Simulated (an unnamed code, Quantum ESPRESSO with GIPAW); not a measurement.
## Cs2ZrF6: from the crystal structure to its NMR spectrum

Wanted: NMR shieldings and quadrupolar couplings for each site of Cs2ZrF6.

Main program and level: Quantum ESPRESSO with GIPAW 8.0dev (patched build); DFT, PBEsol, plane-wave PAW (pslibrary 1.0.0 recipes), scalar-relativistic, GIPAW; a patched development version of the program.

## Step 1: The starting structure

Symmetry: P-3m1, No. 164, trigonal system. The conventional cell has a = 6.410 Å, b = 6.410 Å, c = 5.010 Å, α = 90.00°, β = 90.00°, γ = 120.00°. Cs has 12 F at 3.11 to 3.32 Å nearest. Nearest to Zr lie 6 F at 2.02 Å. F has 1 Zr at 2.02 Å and 4 Cs at 3.11 to 3.32 Å nearest. Farther neighbours and most contacts between anions are not listed.

The cell is an entry of the Crystallography Open Database; it need not be the form that is stable at ambient conditions.

This structure had its atoms relaxed beforehand (DFT, PBEsol, plane-wave PAW (pslibrary 1.0.0 recipes), Quantum ESPRESSO with GIPAW), starting from the database entry, since shieldings follow bond lengths closely.

## Step 2: Self-consistent run

The shielding is a linear response of the occupied states, which this run provides. It is converged far beyond what an energy needs, since the response uses the wavefunctions themselves. No empty states are asked for: the response is solved without them. The mesh has a spacing of 0.42 Å⁻¹ at most. The PAW files were made with ld1.x from the pslibrary 1.0.0 recipes, with GIPAW reconstruction switched on (the recipe of F and Cs slightly mended, as the packaged one fails to give a sound file).

The input, scf.in:

```
&control
  calculation = 'scf'
  prefix = 'x'
  outdir = './tmp/'
  pseudo_dir = './'
/
&system
  ibrav = 0
  nat = 9
  ntyp = 3
  ecutwfc = 55
  ecutrho = 330
  nbnd = 36
/
&electrons
  conv_thr = 1.0d-10
  mixing_beta = 0.7
  electron_maxstep = 100
/
ATOMIC_SPECIES
  Cs 132.905 Cs.pbesol-spnd-kjpaw_psl.1.0.0-gipaw.UPF
  Zr 91.224 Zr.pbesol-spn-kjpaw_psl.1.0.0-gipaw.UPF
  F 18.998 F.pbesol-n-kjpaw_psl.1.0.0-gipaw.UPF
CELL_PARAMETERS angstrom
  6.41000000 0.00000000 0.00000000
  -3.20500000 5.55122284 0.00000000
  0.00000000 0.00000000 5.01000000
ATOMIC_POSITIONS crystal
  Cs 0.66666667 0.33333333 0.30543486
  Cs 0.33333333 0.66666667 0.69456514
  Zr -0.00000000 0.00000000 0.00000000
  F 0.84819244 0.69638488 0.77866274
  F 0.30361512 0.15180756 0.77866274
  F 0.84819244 0.15180756 0.77866274
  F 0.69638488 0.84819244 0.22133726
  F 0.15180756 0.30361512 0.22133726
  F 0.15180756 0.84819244 0.22133726
K_POINTS automatic
  3 3 3 0 0 0
```

Run with:

```sh
$ mpirun -np 4 pw.x -nk 4 -in scf.in > scf.out
```

Log:

```text
using ibrav=0 with symmetry is DISCOURAGED, use correct ibrav instead

     bravais-lattice index     =            0
     lattice parameter (alat)  =      12.1131  a.u.
     unit-cell volume          =    1203.0426 (a.u.)^3
     number of atoms/cell      =            9
     number of atomic types    =            3
     number of electrons       =        72.00
     number of Kohn-Sham states=           36
     kinetic-energy cutoff     =      55.0000  Ry
     charge density cutoff     =     330.0000  Ry
     scf convergence threshold =      1.0E-10
     mixing beta               =       0.7000
     number of iterations used =            8  plain     mixing
     Exchange-correlation= SLA-PW-PSX-PSC
                           (   1   4  10   8   0   0   0)
[...]
Cs                9.00   132.90500     Cs( 1.00)
     Zr               12.00    91.22400     Zr( 1.00)
     F                 7.00    18.99800     F ( 1.00)

     12 Sym. Ops., with inversion, found
[...]
number of k points=     7
[...]
Dense  grid:   121861 G-vectors     FFT dimensions: (  72,  72,  60)

     Smooth grid:    66381 G-vectors     FFT dimensions: (  60,  60,  45)

     Check: negative core charge=   -0.000002

     Initial potential from superposition of free atoms

     starting charge      71.9200, renormalised to      72.0000
     Starting wfcs are   47 randomized atomic wfcs

     Self-consistent Calculation

     iteration #  1     ecut=    55.00 Ry     beta= 0.70
     Davidson diagonalization with overlap
     ethr =  1.00E-02,  avg # of iterations =  1.0

     total energy              =   -1475.24342660 Ry
     estimated scf accuracy    <       1.29215456 Ry

     iteration #  2     ecut=    55.00 Ry     beta= 0.70
     Davidson diagonalization with overlap
     ethr =  1.79E-03,  avg # of iterations =  5.0

     total energy              =   -1475.41041635 Ry
     estimated scf accuracy    <       2.56693509 Ry

     iteration #  3     ecut=    55.00 Ry     beta= 0.70
     Davidson diagonalization with overlap
     ethr =  1.79E-03,  avg # of iterations =  4.0

     total energy              =   -1475.91154238 Ry
     estimated scf accuracy    <       0.02415032 Ry

[...]
total energy              =   -1475.91751346 Ry
[...]
iteration # 10     ecut=    55.00 Ry     beta= 0.70
     Davidson diagonalization with overlap
     ethr =  5.78E-12,  avg # of iterations =  4.0

     total energy              =   -1475.91751347 Ry
     estimated scf accuracy    <          1.5E-10 Ry

     iteration # 11     ecut=    55.00 Ry     beta= 0.70
     Davidson diagonalization with overlap
     ethr =  2.08E-13,  avg # of iterations =  3.7

     End of self-consistent calculation
     [one-electron energies left out]

!    total energy              =   -1475.91751347 Ry
     total all-electron energy =    -39525.384207 Ry
     estimated scf accuracy    <          1.2E-11 Ry

     The total energy is the sum of the following terms:
     one-electron contribution =    -250.32533013 Ry
     hartree contribution      =     165.04178514 Ry
     xc contribution           =    -116.83020131 Ry
     ewald contribution        =    -290.05276451 Ry
     one-center paw contrib.   =    -983.75100265 Ry

     convergence has been achieved in  11 iterations
[...]
JOB DONE.
```

Run time: 33 s. Hardware: 4 MPI ranks of Arm Neoverse V1, shared host; peak memory 1 GiB; 2.2 min of CPU time.

It converged in 11 cycles to an estimated accuracy of 1e-11 Ry, on 7 irreducible k-points.

## Step 3: Magnetic response

The job finds the current that a weak uniform field induces (applied as a long wave, q_gipaw) and the field that this current makes at each nucleus. On atoms with p or d valence electrons much of the paramagnetic part arises close to the nucleus, where the PAW partial waves rebuild the true states. pawproj makes the reconstruction use the PAW data sets' own projectors.

The input, nmr.in:

```
&inputgipaw
  job = 'nmr'
  prefix = 'x'
  tmp_dir = './tmp/'
  restart_mode = 'from_scratch'
  verbosity = 'low'
  q_gipaw = 0.01
  spline_ps = .true.
  conv_threshold = 1.0d-11
  use_nmr_macroscopic_shape = .false.
  pawproj(1) = .true.
  pawproj(2) = .true.
  pawproj(3) = .true.
/
```

Run with:

```sh
$ mpirun -np 4 gipaw.x -in nmr.in > nmr.out
```

Log:

```text
[banner, memory and clock lines left out]
[a note of our patched build left out]

     Parallelizing q-star over 1 images

     IMPORTANT: XC functional enforced from input :
     Exchange-correlation= PBESOL
                           (   1   4  10   8   0   0   0)
     Any further DFT definition will be discarded
     Please, verify this is what you really want

     Check: negative core charge=   -0.000002
[...]
projs nearly linearly dependent: l=0  n1,n2= 1, 2  s=  0.99599683
[...]
projs nearly linearly dependent: l=0  n1,n2= 1, 2  s=  0.99376748
[...]
WARNING: some symmetry operations do not permute x, y and z, so the susceptibility and the shape term are
     wrong: all shieldings move alike (in wurtzite BN nosym gave 13 and 6 ppm more at 3 and 6 points an axis).
     Run pw.x with nosym, and raise the mesh until the susceptibility stays

     alpha_pv=     91.2566 eV

     spline_ps is .false., expect some extrapolation errors

     q-space interpolation up to    66.00 Rydberg

     GIPAW job: nmr
     NMR macroscopic correction: no
[...]
Computing the magnetic susceptibility     isolve=0    ethr=  0.1000E-10
     Starting from scratch
     k-point #    1 of     7      pool #  1    cpu time:       1.9
[...]
End of magnetic susceptibility calculation

     f-sum rule (1st term):
           -69.7046          0.0000          0.0000
             0.0000        -69.7046         -0.0000
             0.0000          0.0000        -69.7025

     f-sum rule (2nd term):
            -1.9342          0.0000          0.0000
             0.0000         -1.9342         -0.0000
             0.0000         -0.0000         -1.9355

     f-sum rule (should be   -71.6213):
           -71.6388          0.0000          0.0000
             0.0000        -71.6388         -0.0000
             0.0000         -0.0000        -71.6380

[... susceptibilities left out ...]
     Contributions to the NMR chemical shifts: -------------------------------

     Macroscopic shape contribution in ppm:                    0.00
             0.0000          0.0000          0.0000
             0.0000          0.0000          0.0000
             0.0000          0.0000          0.0000

     Core contribution in ppm:

     Atom  1  Cs  pos: (  0.500000  0.288675  0.238725)  core sigma:        5983.18
     Atom  2  Cs  pos: ( -0.000000  0.577350  0.542866)  core sigma:        5983.18
     Atom  3  Zr  pos: (  0.000000  0.000000  0.000000)  core sigma:        3666.73
     Atom  4  F   pos: (  0.500000  0.603087  0.608596)  core sigma:         305.83
     Atom  5  F   pos: (  0.227711  0.131469  0.608596)  core sigma:         305.83
     Atom  6  F   pos: (  0.772289  0.131469  0.608596)  core sigma:         305.83
     Atom  7  F   pos: (  0.272289  0.734556  0.172995)  core sigma:         305.83
     Atom  8  F   pos: (  0.000000  0.262938  0.172995)  core sigma:         305.83
     Atom  9  F   pos: ( -0.272289  0.734556  0.172995)  core sigma:         305.83

     Bare contribution in ppm:

     Atom  1  Cs  pos: (  0.500000  0.288675  0.238725)  bare sigma:          98.84
[...]
Atom  2  Cs  pos: ( -0.000000  0.577350  0.542866)  bare sigma:          98.84
[...]
Atom  3  Zr  pos: (  0.000000  0.000000  0.000000)  bare sigma:         -17.69
[...]
Atom  4  F   pos: (  0.500000  0.603087  0.608596)  bare sigma:          52.17
[...]
Atom  5  F   pos: (  0.227711  0.131469  0.608596)  bare sigma:          52.17
[...]
Atom  6  F   pos: (  0.772289  0.131469  0.608596)  bare sigma:          52.17
[...]
Atom  7  F   pos: (  0.272289  0.734556  0.172995)  bare sigma:          52.17
[...]
Atom  8  F   pos: (  0.000000  0.262938  0.172995)  bare sigma:          52.17
[...]
Atom  9  F   pos: ( -0.272289  0.734556  0.172995)  bare sigma:          52.17
[...]
Diamagnetic contribution in ppm:

     Atom  1  Cs  pos: (  0.500000  0.288675  0.238725)  dia sigma:         -22.59
[...]
Atom  2  Cs  pos: ( -0.000000  0.577350  0.542866)  dia sigma:         -22.59
[...]
Atom  3  Zr  pos: (  0.000000  0.000000  0.000000)  dia sigma:         -27.57
[...]
Atom  4  F   pos: (  0.500000  0.603087  0.608596)  dia sigma:          42.97
[...]
Atom  5  F   pos: (  0.227711  0.131469  0.608596)  dia sigma:          42.97
[...]
Atom  6  F   pos: (  0.772289  0.131469  0.608596)  dia sigma:          42.97
[...]
Atom  7  F   pos: (  0.272289  0.734556  0.172995)  dia sigma:          42.97
[...]
Atom  8  F   pos: (  0.000000  0.262938  0.172995)  dia sigma:          42.97
[...]
Atom  9  F   pos: ( -0.272289  0.734556  0.172995)  dia sigma:          42.97
[...]
Paramagnetic contribution in ppm:

     Atom  1  Cs  pos: (  0.500000  0.288675  0.238725)  para sigma:       -3018.64
[...]
Atom  2  Cs  pos: ( -0.000000  0.577350  0.542866)  para sigma:       -3018.64
[...]
Atom  3  Zr  pos: (  0.000000  0.000000  0.000000)  para sigma:       -2799.73
[...]
Atom  4  F   pos: (  0.500000  0.603087  0.608596)  para sigma:           4.43
[...]
Atom  5  F   pos: (  0.227711  0.131469  0.608596)  para sigma:           4.43
[...]
Atom  6  F   pos: (  0.772289  0.131469  0.608596)  para sigma:           4.43
[...]
Atom  7  F   pos: (  0.272289  0.734556  0.172995)  para sigma:           4.43
[...]
Atom  8  F   pos: (  0.000000  0.262938  0.172995)  para sigma:           4.43
[...]
Atom  9  F   pos: ( -0.272289  0.734556  0.172995)  para sigma:           4.43
[...]
Paramagnetic US occ-occ contribution in ppm:

     Atom  1  Cs  pos: (  0.500000  0.288675  0.238725)  para_oo sigma:          -4.15
[...]
Atom  2  Cs  pos: ( -0.000000  0.577350  0.542866)  para_oo sigma:          -4.15
[...]
Atom  3  Zr  pos: (  0.000000  0.000000  0.000000)  para_oo sigma:         -23.21
[...]
Atom  4  F   pos: (  0.500000  0.603087  0.608596)  para_oo sigma:           1.18
[...]
Atom  5  F   pos: (  0.227711  0.131469  0.608596)  para_oo sigma:           1.18
[...]
Atom  6  F   pos: (  0.772289  0.131469  0.608596)  para_oo sigma:           1.18
[...]
Atom  7  F   pos: (  0.272289  0.734556  0.172995)  para_oo sigma:           1.18
[...]
Atom  8  F   pos: (  0.000000  0.262938  0.172995)  para_oo sigma:           1.18
[...]
Atom  9  F   pos: ( -0.272289  0.734556  0.172995)  para_oo sigma:           1.18
[...]
Paramagnetic US L_R Q_R contribution in ppm:

     Atom  1  Cs  pos: (  0.500000  0.288675  0.238725)  para_lq sigma:        2591.30
[...]
Atom  2  Cs  pos: ( -0.000000  0.577350  0.542866)  para_lq sigma:        2591.30
[...]
Atom  3  Zr  pos: (  0.000000  0.000000  0.000000)  para_lq sigma:         952.66
[...]
Atom  4  F   pos: (  0.500000  0.603087  0.608596)  para_lq sigma:        -312.05
[...]
Atom  5  F   pos: (  0.227711  0.131469  0.608596)  para_lq sigma:        -312.05
[...]
Atom  6  F   pos: (  0.772289  0.131469  0.608596)  para_lq sigma:        -312.05
[...]
Atom  7  F   pos: (  0.272289  0.734556  0.172995)  para_lq sigma:        -312.05
[...]
Atom  8  F   pos: (  0.000000  0.262938  0.172995)  para_lq sigma:        -312.05
[...]
Atom  9  F   pos: ( -0.272289  0.734556  0.172995)  para_lq sigma:        -312.05
[...]
Total NMR chemical shifts in ppm: ---------------------------------------
     (adopting the Simpson convention for anisotropy and asymmetry)-----------

     Atom  1  Cs  pos: (  0.500000  0.288675  0.238725)  Total sigma:        5627.94
          5636.5695          0.0000          0.0000
             0.0000       5636.5695         -0.0000
             0.0000         -0.0000       5610.6877

     Cs      1    anisotropy:    -25.88    eta:    0.0000
[...]
Atom  2  Cs  pos: ( -0.000000  0.577350  0.542866)  Total sigma:        5627.94
[... its tensor is left out ...]
     Atom  3  Zr  pos: (  0.000000  0.000000  0.000000)  Total sigma:        1751.18
          1779.5884          0.0000          0.0000
             0.0000       1779.5884         -0.0000
             0.0000         -0.0000       1694.3532

     Zr      3    anisotropy:    -85.24    eta:    0.0000
[...]
Atom  4  F   pos: (  0.500000  0.603087  0.608596)  Total sigma:          94.52
           -10.1415          0.0000          0.0000
             0.0000        199.0502        144.8375
             0.0000        152.7699         94.6461

     F       4    anisotropy:    315.04    eta:    0.0034
[...]
Atom  5  F   pos: (  0.227711  0.131469  0.608596)  Total sigma:          94.52
[... its tensor is left out ...]
     Atom  6  F   pos: (  0.772289  0.131469  0.608596)  Total sigma:          94.52
[... its tensor is left out ...]
     Atom  7  F   pos: (  0.272289  0.734556  0.172995)  Total sigma:          94.52
[... its tensor is left out ...]
     Atom  8  F   pos: (  0.000000  0.262938  0.172995)  Total sigma:          94.52
[... its tensor is left out ...]
     Atom  9  F   pos: ( -0.272289  0.734556  0.172995)  Total sigma:          94.52
[... its tensor is left out ...]
```

Elapsed: 5.2 min, on 4 MPI ranks; peak memory 0.58 GiB; 21 min of CPU time.

The f-sum rule is met to 0.017 of 71.6 (0.02 %). Converged shieldings require that this miss be small, but a small miss does not prove them. gipaw.x warns that with these symmetry operations the susceptibility and the shape term are unreliable; the other terms are not touched.

From the symmetric part of each tensor, with principal values σ11 ≤ σ22 ≤ σ33: σ_iso is their mean, the span is σ33 − σ11 and the skew 3(σ_iso − σ22)/span. (gipaw.x prints an anisotropy in another convention.)

```csv
site,atom no.,atoms in cell,σ_iso (ppm),span (ppm),skew
Cs,1,2,5628,26,-1.00
Zr,3,1,1751,85,-1.00
F,4,6,94.5,315.4,1.00
```

The macroscopic shape term is switched off. For a spherical sample the valence susceptibility of this run would add about 7 ppm to every site, a rough estimate, since the susceptibility converges slowly and lacks part of the PAW terms, above all in hexagonal and trigonal cells. Differences within the crystal don't depend on it, but shieldings of different compounds can't be compared to better than a few ppm without it.

An axis of order three or more runs through Cs and Zr, so two principal values coincide and the skew is ±1. In this run the largest span is that of F (site symmetry m), with principal values -10.8, -10.1 and 304.5 ppm. On F the most shielded direction lies along its short bond to Zr: a field along the bond can't mix the bonding orbital with those across it, so the paramagnetic term is smallest there.

How the isotropic values are made up (ppm). The core part is that of the free atom's core; bare is the current of the smooth valence states; the last two are what the PAW spheres add to the diamagnetic and the paramagnetic current:

```csv
site,core,bare,"reconstruction, dia","reconstruction, para"
Cs,5983.2,98.8,-22.6,-431.5
Zr,3666.7,-17.7,-27.6,-1870.3
F,305.8,52.2,43.0,-306.4
```

(Part 1 of 2 ends here.)

[Banner, clock, file and message-heading lines were taken out of the pw.x and gipaw.x logs.]

[Logs are printed without paths, hosts, clocks, repeated set-up lines and the standing remarks that a program may print on its own settings, such as how far it seeks lower states.]

[Hosts, paths, dates, database ids (printed as entryN), source tags and the programs' standing remarks are cut or masked in the printed files.]

[Where no reference line passes its bar on scatter, no shift is given, so a measured shift of this compound may stand uncompared.]
